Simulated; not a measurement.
# Sharvin conductance of Cr (Im-3m), part 2 of 2

Aim: how many channels does Cr (Im-3m) offer at the Fermi level, and how does that depend on direction?

unnamed code; plane-wave DFT, PBE, PAW files; ballistic transport by layer matching (Landauer), zero bias.

So far, lead conductance per cell (G₀): step 3 (current along the normal of (100)) 1.35.

### 6. Current along the normal of (211)

The cell is set up so that its first two vectors span the (211) plane. A perfect crystal passes every channel, so the count of right-moving states at the Fermi level is the result.

This run holds the same structure in another cell (a 4.078 → 2.498 Å, c 4.995 → 7.064 Å, γ 120.0 → 90.0°).

Input file input.yaml:

```yaml
crystal:
  lattice:
    - [2.497530662, 0.0, 0.0]
    - [0.0, 4.0784504925, 0.0]
    - [0.0, 0.0, 7.0640834692]
  atoms:
    - { symbol: Cr, position: [0.0, 0.0, 0.0] }
    - { symbol: Cr, position: [0.3333333333, 0.5, 0.1666666667] }
    - { symbol: Cr, position: [0.6666666667, 0.0, 0.3333333333] }
    - { symbol: Cr, position: [0.0, 0.5, 0.5] }
    - { symbol: Cr, position: [0.3333333333, 0.0, 0.6666666667] }
    - { symbol: Cr, position: [0.6666666667, 0.5, 0.8333333333] }
hamiltonian:
  xc: pbe
scf:
  occupations: { method: fermi_dirac, width: 0.05 }
kpoints:
  mp_grid: { grid: [16, 10, 6] }
output:
  transmission:
    leads: [[0, 0]]
    kmesh: [34, 20]
    e_range: [-0.27, 0.27]
    de: 0.036
```

On the command line:

```console
dft run input.yaml --threads 4 --pin off --max-ram 15360MiB --backend cpu --events-out ev --progress --plain --runs-dir out
```

Run time: 4.4 min. Hardware: 4 threads of Arm Neoverse V1, shared host; peak memory 0.95 GiB; 15 min of CPU time.

Numbers from this step:

```yaml
free_energy: -20266.3622 eV
energy_at_zero_smearing: -20266.3456 eV
fermi_energy: 18.61 eV
cell_area: 10.19 Å²
ballistic_conductance_of_the_lead: 1.17e15 S/m²
estimated_errors_of_the_lead_s_conductance: 0, 4.1, 0.5 % (band edges, k-mesh, distance from neutral)
lead_conductance_per_cell: 1.536 G₀
```

Per spin. Open channels, zone mean, lead against energy, zero at the Fermi level:

| energy (eV) | open channels, zone mean, lead |
| --- | --- |
| -0.270 | 1.4 |
| -0.234 | 1.42 |
| -0.198 | 1.43 |
| -0.162 | 1.47 |
| -0.126 | 1.53 |
| -0.090 | 1.50 |
| -0.054 | 1.49 |
| -0.018 | 1.51 |
| 0.018 | 1.53 |
| 0.054 | 1.62 |
| 0.090 | 1.66 |
| 0.126 | 1.67 |
| 0.162 | 1.76 |
| 0.198 | 1.85 |
| 0.234 | 1.86 |
| 0.270 | 1.94 |

Open channels over k1 and k2. At -0.0180 eV from the Fermi level (the log's summary may quote the solved energy on the other side of it).

Ten even steps from '0' (0.00) to '9' (3.00):
```
6666036666666636666636666666630666
9999336966666336666633666669633999
9993336636366636696636663636633399
3333333633366333333333663336333333
3333333303363333333333363303333333
3333333303333333333333333303333333
3333333633366336666633663336333333
6663336633366336666633663336633366
6666336633366666666666663336633666
6666666633366666666666663336666666
6666336633366666666666663336633666
6663336633366336666633663336633366
3333333633366336666633663336333333
3333333303333333333333333303333333
3333333303363333333333363303333333
3333333633366333333333663336333333
9993336636366636696636663636633399
9999336966666336666633666669633999
6666036666666636666636666666630666
6666606666666666666666666666606666
```
Columns: k1 (b1) from -0.5 to 0.471; rows upwards: k2 (b2) from -0.5 to 0.45.

K parallel (0, 0); listed up to 1.5 Å⁻¹. Table of Im kz of the slowest decaying states by energy, zero at the Fermi level:

| energy (eV) | decay 1 (Å⁻¹) | decay 2 (Å⁻¹) | decay 3 (Å⁻¹) | decay 4 (Å⁻¹) |
| --- | --- | --- | --- | --- |
| -0.270 | 0.467 | 0.554 | 0.642 | 0.691 |
| -0.234 | 0.471 | 0.552 | 0.633 | 0.692 |
| -0.198 | 0.474 | 0.549 | 0.625 | 0.693 |
| -0.162 | 0.478 | 0.546 | 0.615 | 0.693 |
| -0.126 | 0.481 | 0.543 | 0.605 | 0.693 |
| -0.090 | 0.485 | 0.540 | 0.595 | 0.693 |
| -0.054 | 0.488 | 0.536 | 0.583 | 0.692 |
| -0.018 | 0.491 | 0.532 | 0.572 | 0.691 |
| 0.018 | 0.494 | 0.528 | 0.559 | 0.689 |
| 0.054 | 0.497 | 0.524 | 0.546 | 0.687 |
| 0.090 | 0.500 | 0.520 | 0.532 | 0.685 |
| 0.126 | 0.503 | 0.515 | 0.517 | 0.683 |
| 0.162 | 0.501 | 0.506 | 0.510 | 0.680 |
| 0.198 | 0.484 | 0.505 | 0.509 | 0.677 |
| 0.234 | 0.465 | 0.499 | 0.511 | 0.673 |
| 0.270 | 0.446 | 0.493 | 0.514 | 0.669 |

The ballistic conductance of the lead is 1.2e15 S/m², 2.8 % under the 1.2e15 S/m² of the last finished run, within the error estimates, leads' steps apart, of 3.3 and 4.1 %.

### 7. Sums over the Fermi surface

This step: plane-wave DFT, PBE, PAW files; ballistic transport by layer matching (Landauer), zero bias; Drude sums at 300 K from the states by energy.

This step gave:

* neutral level: -6.61e-4 eV from the run's Fermi level
* DOS at the Fermi level: 0.6978 states/eV a cell
* DOS at the Fermi level per atom: 0.6978 states/eV an atom
* plasma energies: 6.748, 6.748, 6.748 eV
* r.m.s. Fermi speed: 547223 m/s
* resistivity × relaxation time, principal values: 1.07e-21, 1.07e-21, 1.07e-21 Ω m s
* resistivity × relaxation time: 1.07e-21 Ω m s

Conductivity over relaxation time, 300 K, Cartesian axes of the cell (S/(m s)):

```
930596000000000000000                 -1935                  1935
                -1935 930596000000000000000                  1935
                 1935                  1935 930596000000000000000
```

Density of states, thermal kernel of 300 K against energy, zero at the neutral level; read off at these points:

| energy (eV) | density of states, thermal kernel of 300 K (states/eV a cell) |
| --- | --- |
| -1.50 | 2.00 |
| -1.40 | 2.38 |
| -1.35 | 2.40 |
| -1.25 | 2.17 |
| -1.20 | 2.05 |
| -1.10 | 1.72 |
| -1.00 | 1.52 |
| -0.95 | 1.43 |
| -0.85 | 0.892 |
| -0.75 | 0.659 |
| -0.70 | 0.622 |
| -0.60 | 0.579 |
| -0.55 | 0.566 |
| -0.45 | 0.555 |
| -0.35 | 0.559 |
| -0.30 | 0.566 |
| -0.20 | 0.592 |
| -0.10 | 0.635 |
| -0.05 | 0.663 |
| 0.00 | 0.698 |
| 0.05 | 0.740 |
| 0.10 | 0.791 |
| 0.20 | 0.956 |
| 0.30 | 1.29 |
| 0.35 | 1.39 |
| 0.45 | 1.51 |
| 0.55 | 1.66 |
| 0.60 | 1.75 |
| 0.70 | 2.02 |
| 0.75 | 2.21 |
| 0.85 | 2.37 |
| 0.95 | 2.39 |
| 1.00 | 2.46 |
| 1.10 | 2.77 |
| 1.20 | 2.65 |
| 1.25 | 2.71 |
| 1.35 | 3.22 |
| 1.40 | 3.99 |
| 1.45 | 4.45 |
| 1.50 | 3.41 |

Table of squared plasma energy, xx = yy = zz by chemical potential, zero at the neutral level:

chemical potential (eV), squared plasma energy, xx = yy = zz (eV²) and a bar from the least value:
```
    -1.50       56.5 #############
    -1.35       70.3 ############################
    -1.20       72.4 ##############################
    -1.05       67.2 ########################
    -0.95       61.7 ##################
    -0.80       54.0 ##########
    -0.65       49.9 #####
    -0.50       47.1 ##
    -0.35       45.5 #
    -0.20       44.9 
    -0.05       45.2 
     0.00       45.5 #
     0.05       45.9 #
     0.20       47.9 ###
     0.35       53.8 ##########
     0.50       60.2 #################
     0.65       63.8 #####################
     0.80       63.0 ####################
     0.95       58.2 ##############
     1.05       53.9 ##########
     1.20       48.6 ####
     1.35       45.7 #
     1.50       52.7 ########
```

The last column is rho x lambda for a spherical Fermi surface alone. Sharvin, by row:

| run | G per area (S/m²) | 0.75 / (G per area) (Ω m²) |
| --- | --- | --- |
| hkl100 | 1.26e15 | 5.95e-16 |
| hkl110 | 1.12e15 | 6.69e-16 |
| hkl111 | 1.20e15 | 6.24e-16 |
| hkl211 | 1.17e15 | 6.42e-16 |

### 8. Transmission mesh of span 20 Å

This rung of the mesh ladder takes 10×10 points.

This step: plane-wave DFT, PBE, PAW files; ballistic transport by layer matching (Landauer), zero bias.

System of this step: Cr. It takes space group Im-3m (No. 229, cubic). The conventional cell has a = 2.884 Å, b = 2.884 Å, c = 2.884 Å, α = 90.00°, β = 90.00°, γ = 90.00°. Nearest to Cr lie 8 Cr at 2.50 Å. built on the (1 1 0) plane.

Input file input.yaml:

```yaml
crystal:
  lattice:
    - [2.497530662, 0.0, 0.0]
    - [-0.8325102207, 2.3546944897, 0.0]
    - [0.0, 0.0, 4.0784504925]
  atoms:
    - { symbol: Cr, position: [0.0, 0.0, 0.0] }
    - { symbol: Cr, position: [0.5, 0.5, 0.5] }
hamiltonian:
  xc: pbe
scf:
  occupations: { method: fermi_dirac, width: 0.05 }
kpoints:
  mp_grid: { grid: [17, 17, 10] }
output:
  transmission:
    leads: [[0, 0]]
    kmesh: [10, 10]
    e_range: [-0.27, 0.27]
    de: 0.036
```

The job ended after 8.3 s (4 threads; peak memory 0.45 GiB; 29 s of CPU time).

The run finished with changed settings (output.transmission.kmesh = [10, 10]); it serves as a test.

### 9. Transmission mesh of span 40 Å

This rung of the mesh ladder takes 18×18 points.

Changes to input.yaml since step 8:

```diff
@@ -17,3 +17,3 @@
     leads: [[0, 0]]
-    kmesh: [10, 10]
+    kmesh: [18, 18]
     e_range: [-0.27, 0.27]
```

Elapsed: 19 s, on 4 threads; peak memory 0.45 GiB; 64 s of CPU time.

The run finished with changed settings (output.transmission.kmesh = [18, 18]); it serves as a test.

### 10. Transmission mesh of span 130 Å: output.transmission.kmesh = [56, 56]

This rung of the mesh ladder takes 56×56 points.

Changes to input.yaml since step 9:

```diff
@@ -17,3 +17,3 @@
     leads: [[0, 0]]
-    kmesh: [18, 18]
+    kmesh: [56, 56]
     e_range: [-0.27, 0.27]
```

The job ended after 2.6 min (4 threads; peak memory 0.44 GiB).

This step gave:

```
free energy                                : -6755.4549 eV
energy at zero smearing                    : -6755.4495 eV
Fermi energy                               : 18.63 eV
cell area                                  : 5.881 Å²
ballistic conductance of the lead          : 1.15e15 S/m²
estimated errors of the lead's conductance : 0, 2, 0.4 % (band edges, k-mesh, distance from neutral)
lead conductance per cell                  : 0.8727 G₀
```

Per spin. Open channels, zone mean, lead against energy, zero at the Fermi level:

| energy (eV) | open channels, zone mean, lead |
| --- | --- |
| -0.270 | 0.790 |
| -0.234 | 0.797 |
| -0.198 | 0.800 |
| -0.162 | 0.821 |
| -0.126 | 0.813 |
| -0.090 | 0.831 |
| -0.054 | 0.862 |
| -0.018 | 0.858 |
| 0.018 | 0.876 |
| 0.054 | 0.906 |
| 0.090 | 0.924 |
| 0.126 | 0.957 |
| 0.162 | 0.987 |
| 0.198 | 1.01 |
| 0.234 | 1.05 |
| 0.270 | 1.17 |

Open channels over k1 and k2. At -0.0180 eV from the Fermi level (the log's summary may quote the solved energy on the other side of it).

Ten even steps from '0' (0.00) to '9' (3.35), each cell a mean:
```
555522200000045555100001222455
555422200000004555000001222345
443222200000000221000001222222
222235865200000000022211222222
222239855530000000222222222222
000016555554000000222222200000
000003555898422222343222220000
000000155988422222345322220000
000000002664223432223311100022
531000000222355554322100001555
555200000222455555322100001555
555400000222455555322100000155
454200000222345543233100000002
000002222532222222489730000000
000002222454322222799855200000
000002222233100000477555530000
000001222222000000045556750000
222222222222000000003558862222
222222200111000000000124432222
432222200000044300000001222355
554322200000355540000001223555
555422200000255553000001223555
```
Columns: k1 (b1) from -0.5 to 0.482; rows upwards: k2 (b2) from -0.5 to 0.482.

K parallel (0, 0); listed up to 1.5 Å⁻¹. Im kz of the slowest decaying states against energy, zero at the Fermi level:

| energy (eV) | decay 1 (Å⁻¹) | decay 2 (Å⁻¹) | decay 3 (Å⁻¹) |
| --- | --- | --- | --- |
| -0.270 | 0.489 | 0.552 | 1.24 |
| -0.234 | 0.488 | 0.565 | 1.24 |
| -0.198 | 0.487 | 0.578 | 1.23 |
| -0.162 | 0.485 | 0.591 | 1.22 |
| -0.126 | 0.483 | 0.603 | 1.21 |
| -0.090 | 0.480 | 0.615 | 1.20 |
| -0.054 | 0.476 | 0.626 | 1.19 |
| -0.018 | 0.472 | 0.637 | 1.19 |
| 0.018 | 0.468 | 0.648 | 1.18 |
| 0.054 | 0.463 | 0.658 | 1.17 |
| 0.090 | 0.457 | 0.668 | 1.16 |
| 0.126 | 0.451 | 0.678 | 1.15 |
| 0.162 | 0.443 | 0.687 | 1.14 |
| 0.198 | 0.436 | 0.696 | 1.13 |
| 0.234 | 0.427 | 0.705 | 1.12 |
| 0.270 | 0.418 | 0.714 | 1.11 |

### 11. Conductance against the mesh

This step: plane-wave DFT, PBE, PAW files; ballistic transport by layer matching (Landauer), zero bias; conductance against the mesh across the current.

Table of ballistic conductance of the lead by span of the mesh:

| span of the mesh (Å) | ballistic conductance of the lead (S/m²) |
| --- | --- |
| 20.0 | 1.2e15 |
| 40.0 | 1.2e15 |
| 80.0 | 1.1e15 |
| 130.0 | 1.1e15 |

### 12. What came out

| Item | Value |
| --- | --- |
| Sharvin conductance along the normal of (100) | 1.3e15 S/m² |
| Sharvin conductance along the normal of (110) | 1.1e15 S/m² |
| Sharvin conductance along the normal of (111) | 1.2e15 S/m² |
| Sharvin conductance along the normal of (211) | 1.2e15 S/m² |
| DOS at the Fermi level per atom | 0.698 states/eV an atom |
| r.m.s. Fermi speed | 5.5e5 m/s |
| resistivity × relaxation time | 1.1e-21 Ω m s |

**Reading.** Cr (Im-3m) conducts ballistically at 1.1 to 1.3×10¹⁵ S/m², near copper's free-electron value, G0 k_F²/4π = 1.14×10¹⁵ S/m² for k_F = 1.36 Å⁻¹. The mean over these directions is 1.2×10¹⁵ S/m²; for a spherical Fermi surface 3/(4 G/A) would give ρλ = 6.3×10⁻¹⁶ Ω m², and narrow wires want a small ρλ. The best direction conducts 12 % more than the worst; with an error estimate of up to 6.6 % on each value, that isn't resolved. This Fermi surface has several sheets, so the spherical formula is a guide alone. With the measured resistivity, 12.7 µΩ cm at 300 K (CRC Handbook of Chemistry and Physics, 84th ed., 2003, Electrical Resistivity of Pure Metals), ρτ gives a relaxation time of 8.5 fs and a mean free path near 4.6 nm. A ballistic conductance counts channels; it says nothing of how often electrons scatter. The runs have no spin polarisation, although Cr can order magnetically, which would change the channels.

[Logs are printed without paths, hosts, clocks, repeated set-up lines and the standing remarks that a program may print on its own settings, such as how far it seeks lower states.]

[Hosts, paths, dates, database ids (printed as entryN), source tags and the programs' standing remarks are cut or masked in the printed files.]
